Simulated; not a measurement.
# MnClF (model structure): convergence and level of theory in optics

Settings are changed, step by step, from a base run on MnClF (model structure). The structure is a model built here, which may or may not match a known phase.

Calculated with an electronic-structure code; DFT, PBE+U, plane-wave PAW, default files, scalar-relativistic, independent-particle optical response without local fields.

This is a report of a sequence of runs, with most program output left out.

## (1) The starting structure

The cell holds 3 atoms: 1 Mn, 1 Cl and 1 F. Its edges and angles: a = 3.251 Å, b = 3.251 Å, c = 28.936 Å, α = 90.0°, β = 90.0°, γ = 60.0°. The Cl of the upper face replaced by F in a single layer of MnCl2. Vacuum lies along c. The height across the vacuum is the one that the program set for its solve, not the one typed.

## (2) Relaxation

The structure was built or cut out here, so it is relaxed before any spectrum is computed.

This step: DFT, PBE+U, plane-wave PAW, default files, scalar-relativistic, relaxation.

Contents of input.yaml:

```yaml
crystal:
  lattice:
    - [3.25077259, 0.0, 0.0]
    - [1.6253863, 2.81525165, 0.0]
    - [0.0, 0.0, 18.91166667]
  atoms:
    - { symbol: Mn, position: [0.66666667, 0.66666667, 0.5], spin: 4.0 }
    - { symbol: Cl, position: [0.33333333, 0.33333333, 0.43210886] }
    - { symbol: F, position: [0.0, 0.0, 0.56789114] }
  periodic: [true, true, false]
magnetization:
  spin_polarized: true
kpoints:
  mp_grid: { grid: [9, 9, 1] }
scf:
  occupations: { method: fermi_dirac, width: 0.05 }
hamiltonian:
  xc: pbe
  pseudopotentials: { kind: paw }
  hubbard: [{ species: Mn, l: d, u_eff: 3.9 }]
output:
  forces: true
  stress: true
relax:
  f_tol: 0.02
  max_steps: 50
  cell: {}
```

Command:

```
dft run input.yaml --threads 4 --pin off --max-ram 8192MiB --backend cpu --events-out ev --progress --plain --runs-dir out
```

It took 13 s on 4 threads of AMD EPYC 9R45, shared host; peak memory 0.75 GiB; 48 s of CPU time.

With the open boundary the program solves in a cell lengthened to 28.9 Å along the normal; volumes below are of that cell.

Step by step:

| step | energy less that of the first step (eV) | largest force component (eV/Å) | volume (Å³) |
| --- | --- | --- | --- |
| 1 | 0.0000 | 4.5117 | 264.81 |
| 2 | -0.7935 | 1.4411 | 291.25 |
| 3 | -0.9427 | 0.3345 | 302.51 |
| 4 | -0.9532 | 0.0680 | 309.77 |
| 5 | -0.9538 | 0.0073 | 309.03 |
| 6* | -0.9941 | 0.0051 | 309.03 |
| 7 | -0.9976 | 0.0116 | 314.30 |
| 8 | -0.9974 | 0.0028 | 316.34 |
| 9* | -0.9997 | 0.0024 | 316.34 |
| 9* | -0.9997 | 0.0024 | 316.34 |

Relaxation steps marked * repeat the geometry before them on a plane-wave basis chosen anew for their cell, so energy and pressure can jump there.

The run keeps the 6 symmetry operations that it works with, so distortions that break them were not tested.

| cell as run | before | after | change |
| --- | --- | --- | --- |
| a (Å) | 3.251 | 3.553 | +9.3 % |
| b (Å) | 3.251 | 3.553 | +9.3 % |

The atoms that moved most (Å, along periodic axes as changes of fractional coordinates times the final cell, across vacuum about the mean position):

| atom | dx | dy | dz | length |
| --- | --- | --- | --- | --- |
| Mn1 | 0.000 | 0.000 | 0.195 | 0.195 |
| F3 | 0.000 | 0.000 | -0.191 | 0.191 |

Final coordinates:

```xyz
3
Lattice="3.5530 0.0000 0.0000 1.7765 3.0770 0.0000 0.0000 0.0000 28.9357" Properties=species:S:1:pos:R:3
Mn    3.5530    2.0513    9.6508
Cl    1.7765    1.0257    8.1684
F     0.0000    0.0000   10.5484
```

The relaxation ends with a largest force component of 0.0024 eV/Å.

## (3) Spectrum

The spectrum is a sum over vertical transitions between filled and empty bands at the fixed density, so many empty bands are needed.

This step: DFT, PBE+U, plane-wave PAW, default files, scalar-relativistic, independent-particle optical response without local fields.

input.yaml, the sections that differ from step 2:

```yaml
crystal:
  lattice:
    - [3.5529778026, -3.2e-09, 0.0]
    - [1.776488904, 3.0769690346, 0.0]
    - [0.0, 0.0, 28.9357384381]
  atoms:
    - { symbol: Mn, position: [0.6666666667, 0.6666666667, 0.3335248097], spin: 4.0 }
    - { symbol: Cl, position: [0.3333333333, 0.3333333333, 0.2822929623] }
    - { symbol: F, position: [0.0, 0.0, 0.3645442832] }
  periodic: [true, true, false]
scf:
  occupations: { method: gaussian, width: 0.02 }
output:
  optics:
    e_range: [0, 12]
    de: 0.05
    sigma: 0.1
    nscf_kmesh: { grid: [15, 15, 1] }
    bands: { spectra_wanted_up_to: 12 }
# magnetization, kpoints, hamiltonian: as in step 2
# relax: removed
```

The job ended after 23 s (4 threads; peak memory 1.5 GiB; 87 s of CPU time).

Read-outs, printed or worked out from the files:

| Property | Result |
| --- | --- |
| magnetization | 5.000 μB |
| absolute magnetization | 5.001 μB |
| site moments | 4.316, 0.06498, 0.05993 μB |
| static polarisability along x | 0.9221 Å |
| onset (0.5 % absorbance, or the direct gap if higher) | 5.145 eV |
| strongest absorbance peak | 9.440 eV |
| peak absorbance | 9.996 % |
| least direct gap on the mesh | 3.348 eV |
| bands summed | 46 |
| spectra valid up to | 16.11 eV |
| program's estimate of the k-sum error in Im epsilon | 0.06 % |
| electrons in the f-sum | 11.31 |

The absorbance of the free sheet, E ∥ x or y has structure finer than the step of the table below, so its rows give means over 0.25 eV, whole bins alone (the curve runs from 0 to 12 eV). Peaks (eV: height): 6.800: 7.64, 7.550: 8.13, 8.100: 6.84, 8.950: 8.81, 9.450: 9.98, 10.600: 9.03, 11.800: 9.47.

Table of absorbance of the free sheet, E ∥ x or y by photon energy; means over each step:

| photon energy (eV) | absorbance of the free sheet, E ∥ x or y (%) |
| --- | --- |
| 3.00 | 0 |
| 3.25 | 0.00432 |
| 3.50 | 0.0289 |
| 3.75 | 0.0459 |
| 4.00 | 0.0606 |
| 4.25 | 0.0750 |
| 4.50 | 0.0899 |
| 4.75 | 0.106 |
| 5.00 | 0.217 |
| 5.25 | 0.598 |
| 5.50 | 1.38 |
| 5.75 | 3.23 |
| 6.00 | 3.80 |
| 6.25 | 3.35 |
| 6.50 | 4.25 |
| 6.75 | 6.95 |
| 7.00 | 6.20 |
| 7.25 | 4.91 |
| 7.50 | 6.97 |
| 7.75 | 6.58 |
| 8.00 | 6.09 |
| 8.25 | 5.95 |
| 8.50 | 6.42 |
| 8.75 | 8.38 |
| 9.00 | 8.50 |
| 9.25 | 7.58 |
| 9.50 | 8.99 |
| 9.75 | 7.65 |
| 10.00 | 7.26 |
| 10.25 | 8.10 |
| 10.50 | 8.50 |
| 10.75 | 8.26 |
| 11.00 | 7.72 |
| 11.25 | 7.16 |
| 11.50 | 7.36 |
| 11.75 | 8.93 |

## (4) Functional LDA

Another local or semilocal functional on the same cell shows how much of the result is the choice of functional.

This step: DFT, LDA+U, plane-wave PAW, default files, scalar-relativistic, independent-particle optical response without local fields.

Changes to input.yaml since step 3:

```diff
@@ -17,3 +17,3 @@
 hamiltonian:
-  xc: pbe
+  xc: lda
   pseudopotentials: { kind: paw }
```

Elapsed: 23 s, on 4 threads; peak memory 1.5 GiB.

Numbers from this step:

```
absolute magnetization                                : 5.000 μB
site moments                                          : 4.290, 0.07255, 0.06366 μB
static polarisability along x                         : 0.9827 Å
onset (0.5 % absorbance, or the direct gap if higher) : 4.847 eV
strongest absorbance peak                             : 9.211 eV
peak absorbance                                       : 10.06 %
least direct gap on the mesh                          : 3.188 eV
spectra valid up to                                   : 16.24 eV
electrons in the f-sum                                : 11.46
```

The absorbance of the free sheet has structure finer than the step of the table below, so its rows give means over 0.5 eV, whole bins alone (the curve runs from 0 to 12 eV). Peaks (eV: height): base run 6.80: 7.64, 7.55: 8.13, 8.10: 6.84, 8.95: 8.81, 9.45: 9.98, 10.60: 9.03, 11.80: 9.47; functional LDA 6.55: 7.91, 7.45: 8.42, 8.75: 9.18, 9.20: 10.0, 9.70: 8.32, 10.40: 9.21, 11.60: 9.22.

The runs together. Table of absorbance of the free sheet by photon energy; means over each step:

| photon energy (eV) | base run (%) | functional LDA (%) |
| --- | --- | --- |
| 2.5 | 0 | 0 |
| 3.0 | 1.3e-4 | 0.00370 |
| 3.5 | 0.0270 | 0.0426 |
| 4.0 | 0.0606 | 0.0733 |
| 4.5 | 0.0900 | 0.112 |
| 5.0 | 0.273 | 0.722 |
| 5.5 | 1.55 | 3.40 |
| 6.0 | 3.63 | 3.25 |
| 6.5 | 4.60 | 6.56 |
| 7.0 | 6.30 | 5.24 |
| 7.5 | 6.39 | 7.26 |
| 8.0 | 6.15 | 6.08 |
| 8.5 | 6.67 | 8.00 |
| 9.0 | 8.17 | 8.50 |
| 9.5 | 8.38 | 8.04 |
| 10.0 | 7.54 | 7.24 |
| 10.5 | 8.44 | 8.60 |
| 11.0 | 7.67 | 7.29 |
| 11.5 | 7.62 | 8.19 |

The static polarisability goes from 0.922 to 0.983 Å, the least direct gap goes from 3.35 to 3.19 eV, the onset goes from 5.15 to 4.85 eV and the strongest peak goes from 9.44 to 9.21 eV, at about the same cost.

## (5) Scissors of 1 eV

The gap is opened by hand; the transitions move up and the static response falls.

This step: DFT, PBE+U, plane-wave PAW, default files, scalar-relativistic, independent-particle optical response without local fields.

Changes to input.yaml since step 4:

```diff
@@ -17,3 +17,3 @@
 hamiltonian:
-  xc: lda
+  xc: pbe
   pseudopotentials: { kind: paw }
@@ -25,2 +25,3 @@
     sigma: 0.1
+    scissors: 1.0
     nscf_kmesh: { grid: [15, 15, 1] }
```

Elapsed: 22 s, on 4 threads; peak memory 1.5 GiB.

Numbers from this step:

| Item | Value |
| --- | --- |
| absolute magnetization | 5.001 μB |
| site moments | 4.316, 0.06498, 0.05993 μB |
| static polarisability along x | 0.8353 Å |
| onset (0.5 % absorbance, or the direct gap if higher) | 6.113 eV |
| strongest absorbance peak | 10.44 eV |
| peak absorbance | 10.93 % |
| least direct gap on the mesh | 4.348 eV |
| bands summed | 42 |
| spectra valid up to | 15.97 eV |
| electrons in the f-sum | 10.95 |

The absorbance of the free sheet has structure finer than the step of the table below, so its rows give means over 0.25 eV, whole bins alone (the curve runs from 0 to 12 eV). Peaks (eV: height): base run 6.800: 7.64, 7.550: 8.13, 8.100: 6.84, 8.950: 8.81, 9.450: 9.98, 10.600: 9.03, 11.800: 9.47; scissors of 1 eV 7.800: 8.67, 8.550: 9.10, 9.100: 7.62, 9.950: 9.69, 10.450: 10.9, 11.600: 9.79.

The runs together. The absorbance of the free sheet by photon energy; means over each step:

| photon energy (eV) | base run (%) | scissors of 1 eV (%) |
| --- | --- | --- |
| 3.00 | 0 | 0 |
| 3.25 | 0.00432 | 0 |
| 3.50 | 0.0289 | 0 |
| 3.75 | 0.0459 | 0 |
| 4.00 | 0.0606 | 0 |
| 4.25 | 0.0750 | 0.00561 |
| 4.50 | 0.0899 | 0.0371 |
| 4.75 | 0.106 | 0.0581 |
| 5.00 | 0.217 | 0.0757 |
| 5.25 | 0.598 | 0.0926 |
| 5.50 | 1.38 | 0.110 |
| 5.75 | 3.23 | 0.128 |
| 6.00 | 3.80 | 0.259 |
| 6.25 | 3.35 | 0.711 |
| 6.50 | 4.25 | 1.62 |
| 6.75 | 6.95 | 3.77 |
| 7.00 | 6.20 | 4.41 |
| 7.25 | 4.91 | 3.86 |
| 7.50 | 6.97 | 4.87 |
| 7.75 | 6.58 | 7.89 |
| 8.00 | 6.09 | 7.02 |
| 8.25 | 5.95 | 5.55 |
| 8.50 | 6.42 | 7.81 |
| 8.75 | 8.38 | 7.36 |
| 9.00 | 8.50 | 6.80 |
| 9.25 | 7.58 | 6.63 |
| 9.50 | 8.99 | 7.12 |
| 9.75 | 7.65 | 9.24 |
| 10.00 | 7.26 | 9.35 |
| 10.25 | 8.10 | 8.33 |
| 10.50 | 8.50 | 9.84 |
| 10.75 | 8.26 | 8.36 |
| 11.00 | 7.72 | 7.92 |
| 11.25 | 7.16 | 8.82 |
| 11.50 | 7.36 | 9.24 |
| 11.75 | 8.93 | 8.96 |

The static polarisability goes from 0.922 to 0.835 Å, the least direct gap goes from 3.35 to 4.35 eV, the onset goes from 5.15 to 6.11 eV and the strongest peak goes from 9.44 to 10.4 eV, at about the same cost.

## (6) A changed input

In this try the input is made faulty on purpose, to show what that does.

Changes to input.yaml since step 5:

```diff
@@ -16,2 +16,4 @@
   occupations: { method: gaussian, width: 0.02 }
+  mixing: { algorithm: broyden, beta: 0.95, ndim: 1, preconditioner: none }
+  max_iter: 60
 hamiltonian:
@@ -25,3 +27,2 @@
     sigma: 0.1
-    scissors: 1.0
     nscf_kmesh: { grid: [15, 15, 1] }
```

The job ended after 1.8 min (4 threads; peak memory 0.82 GiB).

Residual by cycle:

cycle, log10 residual and a bar from the least value:
```
        1        0.5 ###########
        6        0.2 #########
       12       -1.7 
       17       -0.4 #######
       22        3.1 ########################
       28        2.7 ######################
       33        4.3 ##############################
       39        4.1 #############################
       44        3.3 #########################
       49        3.1 ########################
       55        2.8 #######################
       60        2.8 #######################
```

The run stopped without converging, so none of its numbers is a property of the system.

After 60 cycles the residual stands at 661, against 3710 at cycle 31 and a least value of 0.019. The cap of 60 cycles in the input ended the loop.

The program's message: “Error: did not converge after 60 iterations: dr2 = 6.61e2 (threshold 1.00e-11), under the density mixer `broyden`; the orbitals of its last iteration put 5.23e0 electrons in one spin orbital (not with …”

The fault put into the input: mixing far too strong (scf.mixing).

The base run's input doesn't have this fault.

## (7) Spin-orbit coupling

Does spin-orbit coupling matter here? It needs spinor wave functions, so it costs several times more.

This step: DFT, PBE+U, plane-wave PAW, default files, with spin-orbit coupling, independent-particle optical response without local fields.

input.yaml, the sections that differ from step 6:

```yaml
crystal:
  lattice:
    - [3.5529778026, -3.2e-09, 0.0]
    - [1.776488904, 3.0769690346, 0.0]
    - [0.0, 0.0, 28.9357384381]
  atoms:
    - { symbol: Mn, position: [0.6666666667, 0.6666666667, 0.3335248097], spin: 4.0, spin_axis: [0.0, 0.0, 1.0] }
    - { symbol: Cl, position: [0.3333333333, 0.3333333333, 0.2822929623] }
    - { symbol: F, position: [0.0, 0.0, 0.3645442832] }
  periodic: [true, true, false]
magnetization:
  noncollinear: true
  spin_orbit: true
scf:
  occupations: { method: gaussian, width: 0.02 }
hamiltonian:
  xc: pbe
  pseudopotentials: { kind: paw_fr }
  hubbard: [{ species: Mn, l: d, u_eff: 3.9 }]
# kpoints, output: as in step 6
```

Run time: 2.4 min. Hardware: 4 threads; peak memory 3.6 GiB; 8.2 min of CPU time.

Numbers from this step:

```
magnetization                                         : 4.998 μB
absolute magnetization                                : 4.999 μB
static polarisability along x                         : 0.9222 Å
onset (0.5 % absorbance, or the direct gap if higher) : 5.150 eV
strongest absorbance peak                             : 9.441 eV
peak absorbance                                       : 9.990 %
least direct gap on the mesh                          : 3.320 eV
bands summed                                          : 86
spectra valid up to                                   : 15.41 eV
program's estimate of the k-sum error in Im epsilon   : 0.07 %
electrons in the f-sum                                : 11.05
```

The absorbance of the free sheet has structure finer than the step of the table below, so its rows give means over 0.25 eV, whole bins alone (the curve runs from 0 to 12 eV). Peaks (eV: height): base run 6.800: 7.64, 7.550: 8.13, 8.100: 6.84, 8.950: 8.81, 9.450: 9.98, 10.600: 9.03, 11.800: 9.47; spin-orbit coupling 6.800: 7.52, 7.550: 8.18, 8.100: 6.83, 8.950: 8.72, 9.450: 9.98, 10.600: 9.04, 11.800: 9.45.

The runs together. The absorbance of the free sheet by photon energy; means over each step:

| photon energy (eV) | base run (%) | spin-orbit coupling (%) |
| --- | --- | --- |
| 3.00 | 0 | 0 |
| 3.25 | 0.00432 | 0.00472 |
| 3.50 | 0.0289 | 0.0289 |
| 3.75 | 0.0459 | 0.0459 |
| 4.00 | 0.0606 | 0.0607 |
| 4.25 | 0.0750 | 0.0752 |
| 4.50 | 0.0899 | 0.0903 |
| 4.75 | 0.106 | 0.107 |
| 5.00 | 0.217 | 0.227 |
| 5.25 | 0.598 | 0.601 |
| 5.50 | 1.38 | 1.40 |
| 5.75 | 3.23 | 3.21 |
| 6.00 | 3.80 | 3.80 |
| 6.25 | 3.35 | 3.35 |
| 6.50 | 4.25 | 4.27 |
| 6.75 | 6.95 | 6.90 |
| 7.00 | 6.20 | 6.18 |
| 7.25 | 4.91 | 4.94 |
| 7.50 | 6.97 | 7.00 |
| 7.75 | 6.58 | 6.55 |
| 8.00 | 6.09 | 6.10 |
| 8.25 | 5.95 | 5.96 |
| 8.50 | 6.42 | 6.45 |
| 8.75 | 8.38 | 8.36 |
| 9.00 | 8.50 | 8.46 |
| 9.25 | 7.58 | 7.61 |
| 9.50 | 8.99 | 8.99 |
| 9.75 | 7.65 | 7.66 |
| 10.00 | 7.26 | 7.26 |
| 10.25 | 8.10 | 8.11 |
| 10.50 | 8.50 | 8.51 |
| 10.75 | 8.26 | 8.23 |
| 11.00 | 7.72 | 7.70 |
| 11.25 | 7.16 | 7.18 |
| 11.50 | 7.36 | 7.37 |
| 11.75 | 8.93 | 8.93 |

The static polarisability stays at 0.922 Å, the least direct gap goes from 3.35 to 3.32 eV, the onset stays at 5.15 eV and the strongest peak stays at 9.44 eV, at 6.4 times the base run's time.

## (8) Uniaxial strain, x +6.0 %

How does the response follow a deformation of the cell?

This step: DFT, PBE+U, plane-wave PAW, default files, scalar-relativistic, independent-particle optical response without local fields.

Contents of input.yaml:

```yaml
crystal:
  lattice:
    - [3.7661564708, -3.2e-09, 0.0]
    - [1.8830782383, 3.0769690346, 0.0]
    - [0.0, 0.0, 28.9357384381]
  atoms:
    - { symbol: Mn, position: [0.6666666667, 0.6666666667, 0.3335248097], spin: 4.0 }
    - { symbol: Cl, position: [0.3333333333, 0.3333333333, 0.2822929623] }
    - { symbol: F, position: [0.0, 0.0, 0.3645442832] }
  periodic: [true, true, false]
magnetization:
  spin_polarized: true
kpoints:
  mp_grid: { grid: [9, 9, 1] }
scf:
  occupations: { method: gaussian, width: 0.02 }
hamiltonian:
  xc: pbe
  pseudopotentials: { kind: paw }
  hubbard: [{ species: Mn, l: d, u_eff: 3.9 }]
output:
  optics:
    e_range: [0, 12]
    de: 0.05
    sigma: 0.1
    nscf_kmesh: { grid: [16, 16, 1] }
    bands: { spectra_wanted_up_to: 12 }
```

Run time: 49 s. Hardware: 4 threads; peak memory 3.3 GiB.

This step gave:

```
magnetization                                         : 5.000 μB
absolute magnetization                                : 5.002 μB
site moments                                          : 4.329, 0.05218, 0.04879 μB
static polarisability along x                         : 0.9070 Å
onset (0.5 % absorbance, or the direct gap if higher) : 5.039 eV
strongest absorbance peak                             : 7.519 eV
peak absorbance                                       : 8.866 %
least direct gap on the mesh                          : 3.295 eV
bands summed                                          : 47
spectra valid up to                                   : 16.17 eV
program's estimate of the k-sum error in Im epsilon   : 0.91 %
electrons in the f-sum                                : 11.25
```

The atoms keep their fractional positions in the strained cell; they aren't relaxed.

The static polarisability goes from 0.922 to 0.907 Å, the least direct gap goes from 3.35 to 3.29 eV, the onset goes from 5.15 to 5.04 eV and the strongest peak, at 9.44 eV before, now lies at 7.52 eV (another peak of like height takes the lead), at 2.2 times the base run's time.

## (9) The ladder

Missteps, static runs and runs along another axis are left out of this table.

Times are for 4 threads of AMD EPYC 9R45, shared host. The series side by side:

| no. | run | static polarisability along x (Å) | least direct gap on the mesh (eV) | strongest absorbance peak (eV) | onset (0.5 % absorbance, or the direct gap if higher) (eV) | time | memory (GiB) |
| --- | --- | --- | --- | --- | --- | --- | --- |
| 1 | spectrum | 0.9221 | 3.348 | 9.440 | 5.145 | 23 s | 1.5 |
| 2 | functional LDA | 0.9827 | 3.188 | 9.211 | 4.847 | 23 s | 1.5 |
| 3 | scissors of 1 eV | 0.8353 | 4.348 | 10.44 | 6.113 | 22 s | 1.5 |
| 4 | spin-orbit coupling | 0.9222 | 3.320 | 9.441 | 5.150 | 2.4 min | 3.6 |
| 5 | uniaxial strain, x +6.0 % | 0.9070 | 3.295 | 7.519 | 5.039 | 49 s | 3.3 |

## (10) Results

| Property | Result |
| --- | --- |
| static polarisability along x | 0.922 Å |
| onset (0.5 % absorbance, or the direct gap if higher) | 5.15 eV |
| strongest absorbance peak | 9.44 eV |
| peak absorbance | 10.00 % |

What this shows: The static polarisability, missteps apart, moves most in “scissors of 1 eV” (-9 %), “functional LDA” (+7 %) and “uniaxial strain, x +6.0 %” (-2 %). It changes by under 1 % in “spin-orbit coupling”. The absorbance passes 0.5 % only at 5.15 eV, 1.80 eV above the least direct gap: the lowest transitions are weak or forbidden for this polarisation, or few states take part. Across the runs of step 9 the static polarisability along x runs from 0.835 Å (scissors of 1 eV) to 0.983 Å (functional LDA), while the wall time spans a factor of 6.7. Excitons and phonon-assisted transitions are missing, and so are local fields. In the base run ε includes the program's bounded estimate of what the bands above those summed add. The magnetic state comes from one start and need not be the lowest. In the base run the cell is 28.9 Å high, and the in-plane polarisability is (ε − 1) times that height over 4π; a run in another cell uses its own height.

[Logs are printed without paths, hosts, clocks, repeated set-up lines and the standing remarks that a program may print on its own settings, such as how far it seeks lower states.]

[Hosts, paths, dates, database ids (printed as entryN), source tags and the programs' standing remarks are cut or masked in the printed files.]
